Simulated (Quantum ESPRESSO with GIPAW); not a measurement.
# From a shielding tensor to span, skew and asymmetry: 31P in NbPO5

A GIPAW calculation (PBEsol, plane-wave PAW, Quantum ESPRESSO with GIPAW in a patched development version; no macroscopic shape term) gives this shielding tensor, in ppm and Cartesian axes, for one P site of NbPO5 (atom 3; PO4, Q0; site symmetry -4):

```
    300.65       -2.04        0.00
      2.04      300.65        0.00
      0.00        0.00      308.19
```

The cell is the P4/n form of a database entry, atoms relaxed, static and at 0 K.

Reference lines, from the same functional and files: 31P: δ = (270.1 − σ) / 1.143, zero at H3PO4 85%, fitted to 5 measured values, from AlPO4, BPO4, CsH2PO4, Li3PO4 and NH4H2PO4, with a scatter of 0.84 ppm r.m.s., on σ without the shape term. Kinds of site that fitted badly were split off after the misses were seen, so the scatter is that of the points kept.

**Task.** Find the isotropic shielding, the principal values, span and skew, and the reduced anisotropy and asymmetry, and turn them into shifts.

1. The isotropic value is a third of the trace: (300.65 + 300.65 + 308.19) / 3 = 303.2 ppm.

2. Line positions depend to first order on the symmetric part alone, (σ + σᵀ)/2. The antisymmetric part, at most 2.0 ppm here, drops out. Less the isotropic value, the symmetric part is

```
     -2.51        0.00        0.00
      0.00       -2.51        0.00
      0.00        0.00        5.03
```

3. For this traceless matrix D, let p = tr(D²)/6 = 6.317 and q = det(D)/2 = 15.88. With φ = arccos(q / p^(3/2)) / 3 = 0.00°, the eigenvalues are 2√p cos(φ + 120°·m): 5.0, -2.5 and -2.5. So σ11 = 300.6, σ22 = 300.6 and σ33 = 308.2 ppm.

4. Span Ω = σ33 − σ11 = 7.5 ppm. Skew κ = 3(σ_iso − σ22)/Ω = 1.00.

5. In the Haeberlen order, zz is the value farthest from σ_iso (308.2), yy the nearest (300.6). The reduced anisotropy is σ_zz − σ_iso = 5.0 ppm and η = (σ_yy − σ_xx)/(σ_zz − σ_iso) = 0.00. η = 0 and κ = ±1 follow from the axis through the site.

6. On the shift scale δ = (270.1 − σ) / 1.143: δ_iso = -28.9 ppm, δ11 = -26.7, δ22 = -26.7, δ33 = -33.3 ppm. From the shielding alone, a static powder pattern of a rigid site has its edges at δ11 and δ33 and its peak at δ22. The line's scatter, 0.84 ppm, is the least error to expect on δ_iso. The slope was fitted to isotropic values, so its use on principal values is an assumption.

Measured cost of this study's runs, whether or not they are used above (PBEsol, NbPO5, 14 atoms, k-mesh 4×4×6, cutoff 55 Ry), all on 4 MPI ranks of Intel Xeon Platinum 8259CL at 2.50GHz (Skylake/Cascade Lake), shared host:

| program | run | wall time |
| --- | --- | --- |
| Quantum ESPRESSO's pw.x | SCF | 9.5 min |
| Quantum ESPRESSO's gipaw.x | NMR shieldings | 28 min |

Each time is that of one step. Some steps read the files of earlier runs, which need not all be listed here.

[Banner, clock, file and message-heading lines were taken out of the pw.x and gipaw.x logs.]

[Logs are printed without paths, hosts, clocks, repeated set-up lines and the standing remarks that a program may print on its own settings, such as how far it seeks lower states.]

[Hosts, paths, dates, database ids (printed as entryN), source tags and the programs' standing remarks are cut or masked in the printed files.]

[This study's Quantum ESPRESSO runs used a patched development version (8.0dev).]
